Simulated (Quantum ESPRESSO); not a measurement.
Computed results, one entry a study.

```
ZnSe (Stilleite): zone-centre phonons
1.0
    -2.78331    0.00000    2.78331
     0.00000    2.78331    2.78331
    -2.78331    2.78331    0.00000
Zn Se
1 1
Direct
  0.00000 0.00000 0.00000
  0.25000 0.25000 0.25000
# method: DFT LDA, scalar-relativistic, plane waves, PseudoDojo norm-conserving pseudopotentials
# program: Quantum ESPRESSO 7.5
# settings of one run: cutoff 95 Ry, 8×8×8 k-mesh, fixed occupations, response threshold 1.00e-18, field response on, q point (0, 0, 0)
# notes: The field response is not converged in its k mesh. ε∞, the Born charges and what follows from them are probably not converged in the k mesh. These are harmonic frequencies at zero temperature: anharmonic shifts and linewidths and thermal expansion are left out.
# space group after relaxation: F-43m
# volume per atom: 21.6 Å³
# gap on the k-mesh: 1.25 eV
# highest optical zone-centre mode (no LO-TO term): 219.3 cm⁻¹
# highest mode moved by the LO-TO term (probably not converged in the k mesh): 251.9 cm⁻¹
# mean high-frequency dielectric constant (probably not converged in the k mesh): 8.35
# largest Born charge in size (third of the trace) (probably not converged in the k mesh): 2.03 e
# mean static dielectric constant (probably not converged in the k mesh): 11.0
# imaginary optical modes at the zone centre (no q mesh in this session): none
```

Wall times in the study that this comes from, which may hold more runs than are used here (LDA, ZnSe, 2 atoms), on shared hosts:

| program | run | k-mesh | cutoff | hardware | runs | wall time |
| --- | --- | --- | --- | --- | --- | --- |
| Quantum ESPRESSO's pw.x | SCF | 6×6×6 | 95 Ry | 4 MPI ranks of Arm Neoverse V1 | 1 | 6.9 s |
| Quantum ESPRESSO's pw.x | cell relaxation | 8×8×8 | 114 Ry | 4 MPI ranks of Arm Neoverse V1 | 1 | 2.3 min |
| Quantum ESPRESSO's pw.x | SCF | 8×8×8 | 95 Ry | 4 MPI ranks of Arm Neoverse V1 | 10 | 14 to 29 s each |
| Quantum ESPRESSO's ph.x | phonons by linear response | 8×8×8 | 95 Ry | 4 MPI ranks of Arm Neoverse V1 | 8 | 7.2 to 9.9 min each |
| Quantum ESPRESSO's dynmat.x | zone-centre modes, IR and Raman | 8×8×8 | 95 Ry | 1 thread of Arm Neoverse V1 | 3 | 0.45 s each |
| Quantum ESPRESSO's dynmat.x | zone-centre modes, IR and Raman (altered settings) | 8×8×8 | 95 Ry | 1 thread of Arm Neoverse V1 | 1 | 0.45 s |

Each time is that of one step. Some steps read the files of earlier runs, which need not all be listed here.

[Host names and launcher messages were left out of these logs when they were recorded.]

[Logs are printed without paths, hosts, clocks, repeated set-up lines and the standing remarks that a program may print on its own settings, such as how far it seeks lower states.]

[Hosts, paths, dates, database ids (printed as entryN), source tags and the programs' standing remarks are cut or masked in the printed files.]
